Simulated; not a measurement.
**TiCl3: which magnetic order is lowest**

Does TiCl3 prefer parallel or opposed moments?

Main program and level: unnamed code; LDA with U = 3 eV on Ti d; plane-wave spin-polarised DFT, collinear, default PAW files, self-consistent single point.

The database entry behind the starting cell is an old determination (1947), so it need not match the best structure at ambient conditions.

In doubt: warnings of the run leave room for a lower electronic state (step 3), so energies may not be the lowest and differences between runs may mislead.

### 1. Starting point

The structure is trigonal, space group R-3 (No. 148). The conventional cell has a = 6.121 Å, b = 6.121 Å, c = 17.500 Å, α = 90.00°, β = 90.00°, γ = 120.00°. Ti has 6 Cl at 2.46 to 2.47 Å nearest. Nearest to Cl lie 2 Ti at 2.46 to 2.47 Å. Farther neighbours and most contacts between anions are not listed.

### 2. Run 1 (ferro ++)

The first start has every moment pointing the same way.

input.yaml reads:

```yaml
crystal:
  lattice:
    - [3.0605, 1.7669804989, 5.8333333333]
    - [-3.0605, 1.7669804989, 5.8333333333]
    - [0.0, -3.5339609977, 5.8333333333]
  atoms:
    - { symbol: Ti, position: [0.3333, 0.3333, 0.3333], spin: 1.0 }
    - { symbol: Ti, position: [0.6667, 0.6667, 0.6667], spin: 1.0 }
    - { symbol: Cl, position: [0.4123, 0.7457, 0.079] }
    - { symbol: Cl, position: [0.079, 0.4123, 0.7457] }
    - { symbol: Cl, position: [0.7457, 0.079, 0.4123] }
    - { symbol: Cl, position: [0.5877, 0.2543, 0.921] }
    - { symbol: Cl, position: [0.921, 0.5877, 0.2543] }
    - { symbol: Cl, position: [0.2543, 0.921, 0.5877] }
magnetization:
  spin_polarized: true
kpoints:
  mp_grid: { grid: [6, 6, 6] }
hamiltonian:
  xc: lda
  hubbard:
    sites: [{ species: Ti, l: d, u_eff: 3.0 }]
    projectors: ortho-atomic
scf:
  occupations: { method: fermi_dirac, width: 0.1 }
checkpoint:
  write: ground.run
  compress: false
  write_wavefunctions: false
  write_every: 100000
```

The run is started by

```bash
dft run input.yaml --threads 4 --pin off --max-ram 8192MiB --backend cpu --events-out ev --progress --plain --runs-dir out
```

Numbers of over 12 decimals in the logs are rounded to 6 here.

The program printed:

```text
Engine: dft, x86_64-unknown-linux-gnu
Pseudopotentials: kind: paw
Pseudopotential: Ti, paw, valence charge 12, recommended cutoff 420 eV (normal), Ti.paw
Pseudopotential: Cl, paw, valence charge 7, recommended cutoff 420 eV (normal), Cl.paw
Functional definition: SPW92
  exchange = slater_x
  correlation = pw_c
Crystal: 8 atoms, lattice volume = 189.275 Å³
Basis set: ecut = 420 eV, 3715 PW (Γ)
Bands: 42, of which v1, the nominal top of the filled ones, is band 33 counted from 1 (32 counted from 0)
Symmetry: 6 space group operations
Space group: R-3 (ITA 148), of the structure as read, at distance tolerance 5.7e-5 Å
Magnetic group: BNS 148.17 (UNI 1247), of the structure as read, at distance tolerance 5.7e-5 Å
k-points: 40 of 216
Non-local potential: Ti, projectors of the file, l = 0: 3, l = 1: 2, l = 2: 3, l = 3: 1
Non-local potential: Cl, projectors of the file, l = 0: 2, l = 1: 2, l = 2: 2
PAW form: soft (Blöchl's): semilocal exchange-correlation on the pseudo side does not see the compensation charge
PAW frozen core: Ti, regenerated for the run's functional, and the local potential with it (the file was generated under x = pbe(κ = 0.804, μ = 0.219515), c = pbe(β = 0.066725))
PAW frozen core: Cl, regenerated for the run's functional, and the local potential with it (the file was generated under x = pbe(κ = 0.804, μ = 0.219515), c = pbe(β = 0.066725))
PAW one-centre angular grid: Ti, 590 points (default); XC on 64 Gauss nodes
PAW one-centre angular grid: Cl, 110 points (default); XC on 64 Gauss nodes
Initial density: superposition of atomic densities (chi_scale 0.1, normalization cell, long waves kept (reshape's long-wave potential 0.09 eV rms))
Starting moments: Σ|m| = 2 μB on 2 of 8 sites
Initial wavefunctions: pseudopotential atomic-orbital guess
Functional: x = slater, c = lda
SCF iter   1: F=—  HF=-11181.392474 eV  |F-HF|=—  |Δ(HF+E_count)|=         —  Δρ=1.10e-1 (↑1.10e-1 ↓6.41e-2)  dr2=1.27e2  dr2_m=1.08e0  M=2.404 μB ∫|m|=4.696 μB  β_m=1.00  ethr=3.10e-3  ⟨swp⟩=6.8  Hψ=14100  notcnv=0
preconditioner: auto → Kerker (q_TF=auto, 2.289 Å⁻¹)  [metal: Δε(μ)=0.009 eV  Ē_g=6.073 eV  σ=0.100 eV  W_gap=0.02  n_scr=34 (ndim 8)  ℏωp=19.1 eV  f_vac=0.021  D(μ)=8.68/eV (n_scr^D=70)]
spin=Collinear: Kerker preconditioning applied to the charge; magnetization (m = ρ↑ − ρ↓) channel mixes plain (no charge-response kernel on spin).
SCF iter   2: F=—  HF=-11173.528796 eV  |F-HF|=—  |Δ(HF+E_count)|=    7.86e0  Δρ=3.75e-2 (↑3.75e-2 ↓1.38e-2)  dr2=4.51e0  dr2_m=5.60e-1  M=2.000 μB ∫|m|=2.620 μB  β_m=0.30  ethr=3.10e-3  ⟨swp⟩=4.0  Hψ=8383  notcnv=0
SCF iter   3: F=—  HF=-11172.990347 eV  |F-HF|=—  |Δ(HF+E_count)|=   5.38e-1  Δρ=2.27e-2 (↑2.27e-2 ↓1.03e-2)  dr2=2.50e0  dr2_m=2.30e-1  M=2.000 μB ∫|m|=2.670 μB  β_m=0.30  ethr=3.10e-3  ⟨swp⟩=3.4  Hψ=6959  notcnv=0
SCF iter   4: F=—  HF=-11172.624966 eV  |F-HF|=—  |Δ(HF+E_count)|=   3.65e-1  Δρ=1.49e-2 (↑7.90e-3 ↓1.49e-2)  dr2=1.63e0  dr2_m=3.46e-2  M=2.000 μB ∫|m|=2.896 μB  β_m=1.00  ethr=3.10e-3  ⟨swp⟩=2.5  Hψ=7433  notcnv=0
SCF iter   5: F=—  HF=-11172.386931 eV  |F-HF|=—  |Δ(HF+E_count)|=   2.38e-1  Δρ=5.45e-3 (↑5.45e-3 ↓3.55e-3)  dr2=1.12e-1  dr2_m=1.67e-2  M=2.000 μB ∫|m|=2.569 μB  β_m=0.30  ethr=2.46e-3  ⟨swp⟩=2.8  Hψ=4987  notcnv=0
SCF iter   6: F=—  HF=-11172.491520 eV  |F-HF|=—  |Δ(HF+E_count)|=   1.05e-1  Δρ=9.78e-3 (↑9.78e-3 ↓3.25e-3)  dr2=4.22e-1  dr2_m=2.34e-2  M=2.000 μB ∫|m|=2.460 μB  β_m=0.30  ethr=1.70e-4  ⟨swp⟩=2.7  Hψ=7500  notcnv=0
Mixer restart at iter 6: flushing history
spin-set hold released at iteration 6 (site moments contracting): the magnetisation degrees of freedom join the quasi-Newton model from the next iteration; the mixer history was flushed
SCF iter   7: F=—  HF=-11172.449189 eV  |F-HF|=—  |Δ(HF+E_count)|=   4.23e-2  Δρ=5.17e-3 (↑5.17e-3 ↓1.31e-3)  dr2=7.93e-2  dr2_m=1.05e-2  M=2.000 μB ∫|m|=2.486 μB  β_m=0.45  ethr=1.70e-4  ⟨swp⟩=2.1  Hψ=6763  notcnv=0
SCF iter   8: F=—  HF=-11172.505550 eV  |F-HF|=—  |Δ(HF+E_count)|=   5.64e-2  Δρ=3.48e-3 (↑3.48e-3 ↓9.41e-4)  dr2=1.49e-2  dr2_m=5.80e-3  M=2.000 μB ∫|m|=2.485 μB  β_m=0.37  ethr=1.20e-4  ⟨swp⟩=2.2  Hψ=5947  notcnv=0
SCF iter   9: F=—  HF=-11172.564171 eV  |F-HF|=—  |Δ(HF+E_count)|=   5.86e-2  Δρ=1.16e-3 (↑1.16e-3 ↓3.33e-4)  dr2=3.77e-3  dr2_m=5.10e-4  M=2.000 μB ∫|m|=2.447 μB  β_m=0.61  ethr=2.26e-5  ⟨swp⟩=2.1  Hψ=6629  notcnv=0
[...]
SCF 1 converged in 15 iterations: F = -11172.568653 eV  dr2 = 2.71e-8
[...]
Symmetry: 2 space group operations
k-points: 112 of 216
[...]
Starting moments: Σ|m| = 2 μB on 2 of 8 sites; this step starts from the density that it was given
[...]
spin=Collinear: Resta preconditioning applied to the charge; magnetization (m = ρ↑ − ρ↓) channel mixes plain (no charge-response kernel on spin).
[...]
SCF 2 converged in 12 iterations: F = -11173.197713 eV  dr2 = 1.01e-8
[...]
spin=Collinear: Resta preconditioning applied to the charge; magnetization (m = ρ↑ − ρ↓) channel mixes plain (no charge-response kernel on spin).
[...]
SCF 3 converged in 7 iterations: F = -11173.197713 eV  dr2 = 2.06e-8
[...]
eigensolver tolerance schedule: the retry pair's looser diagonalisation over-reported the residual by 4543.99 of it (diagonalisation noise at 0.12 of the residual, at the tolerance the schedule requests for it); recorded, not acted on — ethr = c·dr2/N_el stays at c = 1.0e-1
[...]
spin=Collinear: Resta preconditioning applied to the charge; magnetization (m = ρ↑ − ρ↓) channel mixes plain (no charge-response kernel on spin).
[...]
SCF 4 converged in 2 iterations: F = -11173.197713 eV  dr2 = 4.57e-9
Symmetry: 1 space group operations
k-points: 112 of 216 (time reversal used)
[...]
```

The job ended after 8.3 min (4 threads of Intel Xeon Platinum 8488C (Sapphire Rapids), shared host; peak memory 4.3 GiB).

The run was cut off at the time limit after its SCF loop had closed; no result of it is taken.

### 3. Start 2: antiferro +−

Now an order with opposed moments, at the same cutoff and smearing.

input.yaml: that of step 2 with these lines changed.

```diff
@@ -7,3 +7,3 @@
     - { symbol: Ti, position: [0.3333, 0.3333, 0.3333], spin: 1.0 }
-    - { symbol: Ti, position: [0.6667, 0.6667, 0.6667], spin: 1.0 }
+    - { symbol: Ti, position: [0.6667, 0.6667, 0.6667], spin: -1.0 }
     - { symbol: Cl, position: [0.4123, 0.7457, 0.079] }
```

The program printed:

```text
[...]
Crystal: 8 atoms, lattice volume = 189.275 Å³
Basis set: ecut = 420 eV, 3715 PW (Γ)
Bands: 42, of which v1, the nominal top of the filled ones, is band 33 counted from 1 (32 counted from 0)
Symmetry: 3 space group operations
[...]
k-points: 40 of 216 (time reversal used)
[...]
Starting moments: Σ|m| = 2 μB on 2 of 8 sites
Starting magnetic order: antiferromagnet; an inversion exchanges its spin sublattices: spin-degenerate at every k-point
[...]
SCF iter   1: F=—  HF=-11181.349868 eV  |F-HF|=—  |Δ(HF+E_count)|=         —  Δρ=9.13e-2 (↑9.13e-2 ↓9.13e-2)  dr2=1.32e2  dr2_m=9.39e-1  M=0.000 μB ∫|m|=3.908 μB  β_m=1.00  ethr=3.10e-3  ⟨swp⟩=6.8  Hψ=14117  notcnv=0
[...]
SCF iter  18: F=-11172.478599 eV  HF=-11172.478599 eV  |F-HF|=3.96e-9  |Δ(HF+E_count)|=   4.10e-9  Δρ=8.16e-7 (↑8.16e-7 ↓7.56e-7)  dr2=4.70e-9  dr2_m=4.24e-10  M=-0.000 μB ∫|m|=2.217 μB  ethr=1.52e-10  ⟨swp⟩=1.5  Hψ=3724  notcnv=0
SCF 1 converged in 18 iterations: F = -11172.478599 eV  dr2 = 4.70e-9
[...]
Symmetry: 1 space group operations
k-points: 112 of 216 (time reversal used)
[...]
SCF iter   8: F=-11173.196327 eV  HF=-11173.196327 eV  |F-HF|=1.05e-8  |Δ(HF+E_count)|=  1.82e-11  Δρ=1.23e-6 (↑1.23e-6 ↓1.23e-6)  dr2=1.20e-8  dr2_m=2.31e-10  M=0.000 μB ∫|m|=2.183 μB  ethr=1.83e-11  ⟨swp⟩=1.0  Hψ=33673  notcnv=0
SCF 2 converged in 8 iterations: F = -11173.196327 eV  dr2 = 1.20e-8
[...]
SCF iter   2: F=-11173.196327 eV  HF=-11173.196327 eV  |F-HF|=3.98e-9  |Δ(HF+E_count)|=   2.68e-9  Δρ=7.21e-7 (↑7.21e-7 ↓7.21e-7)  dr2=4.86e-9  dr2_m=1.47e-10  M=0.000 μB ∫|m|=2.183 μB  ethr=1.81e-11  ⟨swp⟩=2.0  Hψ=17696  notcnv=0
SCF 3 converged in 2 iterations: F = -11173.196327 eV  dr2 = 4.86e-9
[...]
SCF iter   4: F=-11173.196327 eV  HF=-11173.196327 eV  |F-HF|=1.82e-10  |Δ(HF+E_count)|=   7.06e-7  Δρ=1.88e-7 (↑1.88e-7 ↓1.88e-7)  dr2=2.37e-10  dr2_m=9.49e-12  M=0.000 μB ∫|m|=2.183 μB  ethr=7.21e-11  ⟨swp⟩=1.0  Hψ=19712  notcnv=0
an SCF along what the orbitals of the run's state read of its open shells (or to have them read: on a GPU, or by another smearing), with 2 of the crystal's symmetry operations given up (112 k-points in place of 40), reached no lower state that the run goes on to. This is no proof of a minimum
WARN: an SCF from ferromagnetic starting moments (-1.00, -1.00, 0.00, 0.00, 0.00, 0.00, 0.00, 0.00 Bohr magnetons, atom by atom) was not made, by what the run has read of turns of its moments that order reads lower: the deck asks for what bars it, or types moments that do (magnetization.spin_polarized, in the input reference, names some of the keys), or the run goes by scf.lower_state_search: light, the default, which as a rule tries one only behind a close that has lost an order of both signs, or on which an open d or half-filled 4f shell of a PAW file has lost a moment that was set nearer to Hund's than to what is left; [rest of the remark cut]
SCF converged after 2 iterations
Stability not told: the SCF's own minimisation came to no verdict on its close; the lowest value that the minimisation read is 1.4e-2 (residual 1.4e-2): no lower mode is shown, and none is ruled out
Magnetization: 0.0000 μB (33.0000 up, 33.0000 down)
Absolute magnetization: 2.1637 μB (∫|ρ↑−ρ↓|, with the PAW one-centre terms)
[...]
Per-site moments (μB) at R_I (Å): [(0.823520, 1.016548), (-0.823520, 1.016548), (6.780227039880137e-5, 1.016548), (-0.00669588, 1.016548), (0.00661367, 1.016548), (-6.780439126091084e-5, 1.016548), (0.00669587, 1.016548), (-0.00661367, 1.016548)]
Free energy (F): -11173.196327 eV
[...]
Internal energy: -11173.195947 eV  (E = F + TS)
E sigma→0 (E₀):  -11173.196137 eV
Entropy (-TS):   -0.000381 eV (-0.048 meV/atom)
Fermi energy:    4.610427 eV
[...]
--- Band table (eV; the first three rows and the last of 224) ---
  k-point 0 ↑: bands = [... 29 lower, 2.5685, 2.5865, 2.6342, 3.6736, 5.6302, 5.7139, 6.2258, 6.3484, ... 5 higher]
  k-point 1 ↑: bands = [... 29 lower, 2.3959, 2.5313, 2.6324, 3.7195, 5.5947, 5.7151, 6.2742, 6.3537, ... 5 higher]
  k-point 2 ↑: bands = [... 29 lower, 2.2831, 2.4656, 2.5207, 3.7948, 5.4873, 5.6626, 6.3350, 6.4160, ... 5 higher]
  k-point 111 ↓: bands = [... 29 lower, 2.2409, 2.4854, 2.5008, 3.7154, 5.6460, 5.7628, 6.2572, 6.3887, ... 5 higher]
Occupation matrices written to <dir>
```

Wall time 4.8 min (4 threads); peak memory 4 GiB; 19 min of CPU time.

Site moment by atom:

```
atom  site moment (μB)
 Ti1             0.824
 Ti2            -0.824
 Cl3             0.000
 Cl4            -0.007
 Cl5             0.007
 Cl6             0.000
 Cl7             0.007
 Cl8            -0.007
```

The run ends antiferromagnetic, with moments up to 0.824 μB.

### 4. Run 3 (antiferro q=(1/2,1/2,1/2) +−−+)

Wavevectors q are in fractions of the reciprocal vectors of the first cell as typed.

To compare like with like, the orbital state of the lowest run so far is carried over.

The cell is doubled to 16 atoms to hold this order.

input.yaml reads:

```yaml
crystal:
  lattice:
    - [6.121, 3.5339609978, 11.6666666666]
    - [0.0, 3.5339609978, 11.6666666666]
    - [3.0605, -1.7669804988, 11.6666666666]
  atoms:
    - { symbol: Ti, position: [0.83335, 0.3333, 0.3333], spin: 1.0 }
    - { symbol: Ti, position: [0.33335, 0.3333, 0.3333], spin: -1.0 }
    - { symbol: Ti, position: [0.66665, 0.6667, 0.6667], spin: -1.0 }
    - { symbol: Ti, position: [0.16665, 0.6667, 0.6667], spin: 1.0 }
    - { symbol: Cl, position: [0.7938, 0.7457, 0.079] }
    - { symbol: Cl, position: [0.2938, 0.7457, 0.079] }
    - { symbol: Cl, position: [0.4605, 0.4123, 0.7457] }
    - { symbol: Cl, position: [0.9605, 0.4123, 0.7457] }
    - { symbol: Cl, position: [0.1272, 0.079, 0.4123] }
    - { symbol: Cl, position: [0.6272, 0.079, 0.4123] }
    - { symbol: Cl, position: [0.7062, 0.2543, 0.921] }
    - { symbol: Cl, position: [0.2062, 0.2543, 0.921] }
    - { symbol: Cl, position: [0.0395, 0.5877, 0.2543] }
    - { symbol: Cl, position: [0.5395, 0.5877, 0.2543] }
    - { symbol: Cl, position: [0.3728, 0.921, 0.5877] }
    - { symbol: Cl, position: [0.8728, 0.921, 0.5877] }
magnetization:
  spin_polarized: true
kpoints:
  mp_grid: { grid: [3, 6, 6] }
hamiltonian:
  xc: lda
  hubbard:
    occupation_matrices:
      a0_more:
        matrix:
          - [0.096, 0.0066, -0.0043, -0.0041, 0.0055]
          - [0.0066, 0.2083, 0.0008, -0.0694, -0.0008]
          - [-0.0043, 0.0008, 0.5251, 0.0009, -0.3431]
          - [-0.0041, -0.0694, 0.0009, 0.1473, -0.0013]
          - [0.0055, -0.0008, -0.3431, -0.0013, 0.727]
      a0_less:
        matrix:
          - [0.0864, 0.0033, 0.0, -0.0019, -0.0001]
          - [0.0033, 0.181, 0.0002, -0.0633, 0.0001]
          - [0.0, 0.0002, 0.1785, -0.0001, 0.0802]
          - [-0.0019, -0.0633, -0.0001, 0.1278, 0.0]
          - [-0.0001, 0.0001, 0.0802, 0.0, 0.1287]
      a1_more:
        matrix:
          - [0.096, 0.0066, -0.0043, -0.0041, 0.0055]
          - [0.0066, 0.2083, 0.0008, -0.0694, -0.0008]
          - [-0.0043, 0.0008, 0.5251, 0.0009, -0.3431]
          - [-0.0041, -0.0694, 0.0009, 0.1473, -0.0013]
          - [0.0055, -0.0008, -0.3431, -0.0013, 0.727]
      a1_less:
        matrix:
          - [0.0864, 0.0033, 0.0, -0.0019, -0.0001]
          - [0.0033, 0.181, 0.0002, -0.0633, 0.0001]
          - [0.0, 0.0002, 0.1785, -0.0001, 0.0802]
          - [-0.0019, -0.0633, -0.0001, 0.1278, 0.0]
          - [-0.0001, 0.0001, 0.0802, 0.0, 0.1287]
    sites:
      - { site: 0, l: d, u_eff: 3.0, starting_ns: [{ spin: up, occupation_matrix: a0_more }, { spin: down, occupation_matrix: a0_less }] }
      - { site: 1, l: d, u_eff: 3.0, starting_ns: [{ spin: up, occupation_matrix: a0_less }, { spin: down, occupation_matrix: a0_more }] }
      - { site: 2, l: d, u_eff: 3.0, starting_ns: [{ spin: up, occupation_matrix: a1_less }, { spin: down, occupation_matrix: a1_more }] }
      - { site: 3, l: d, u_eff: 3.0, starting_ns: [{ spin: up, occupation_matrix: a1_more }, { spin: down, occupation_matrix: a1_less }] }
    projectors: ortho-atomic
scf:
  occupations: { method: fermi_dirac, width: 0.1 }
  lower_state_search: "off"
checkpoint:
  write: ground.run
  compress: false
  write_wavefunctions: false
  write_every: 100000
```

The program printed:

```text
Warning: crystal.symmetry: narrowed to the stabiliser of the occupation matrices — unitary ops 6 → 2, anti-unitary 6 → 2; lowered by the specified shells (site 0, l: d), (site 1, l: d), (site 2, l: d), (site 3, l: d); largest admitted image defect 2.2e-16, smallest excluded 4.3e-1 — at a splitting's scale: the group the occupation matrices' own texture admits
[...]
--- Specified on-site occupations, and those of the state reported ---
  electrons in the specified blocks: 9.6244 specified, 9.6258 found
  site 0 (l=d) ↑: largest change of an orbital's occupation 0.0099; electrons 1.7037 specified, 1.7122 found; spectral distance 0.0062
[...]
site 1 (l=d) ↓: largest change of an orbital's occupation 0.0099; electrons 1.7037 specified, 1.7122 found; spectral distance 0.0062
[...]
Occupation matrices written to <dir>
[key lines of the parts left out:]
SCF converged after 18 iterations
Magnetization: 0.0000 μB (66.0000 up, 66.0000 down)
Free energy (F): -22346.395141 eV
Fermi energy:    4.599273 eV
```

Elapsed: 44 s, on 4 threads; peak memory 3.4 GiB.

Site moment by atom:

```
atom  site moment (μB)
 Ti1             0.836
 Ti2            -0.836
 Ti3            -0.836
 Ti4             0.836
 Cl5            -0.009
 Cl6             0.009
 Cl7            -0.009
 Cl8             0.009
 Cl9            -0.009
Cl10             0.009
Cl11             0.009
Cl12            -0.009
Cl13             0.009
Cl14            -0.009
Cl15             0.009
Cl16            -0.009
```

The run ends antiferromagnetic, with moments up to 0.836 μB.

(Part 1 of 2 ends here.)

[Logs and program files are shortened in this print: banners, set-up blocks, solver, clock and traceback lines can be left out without a mark of their own.]

[Logs are printed without paths, hosts, clocks, repeated set-up lines and the standing remarks that a program may print on its own settings, such as how far it seeks lower states.]

[Hosts, paths, dates, database ids (printed as entryN), source tags and the programs' standing remarks are cut or masked in the printed files.]

[Where a cell is said to come from a database of computed structures, the database is the Materials Project.]
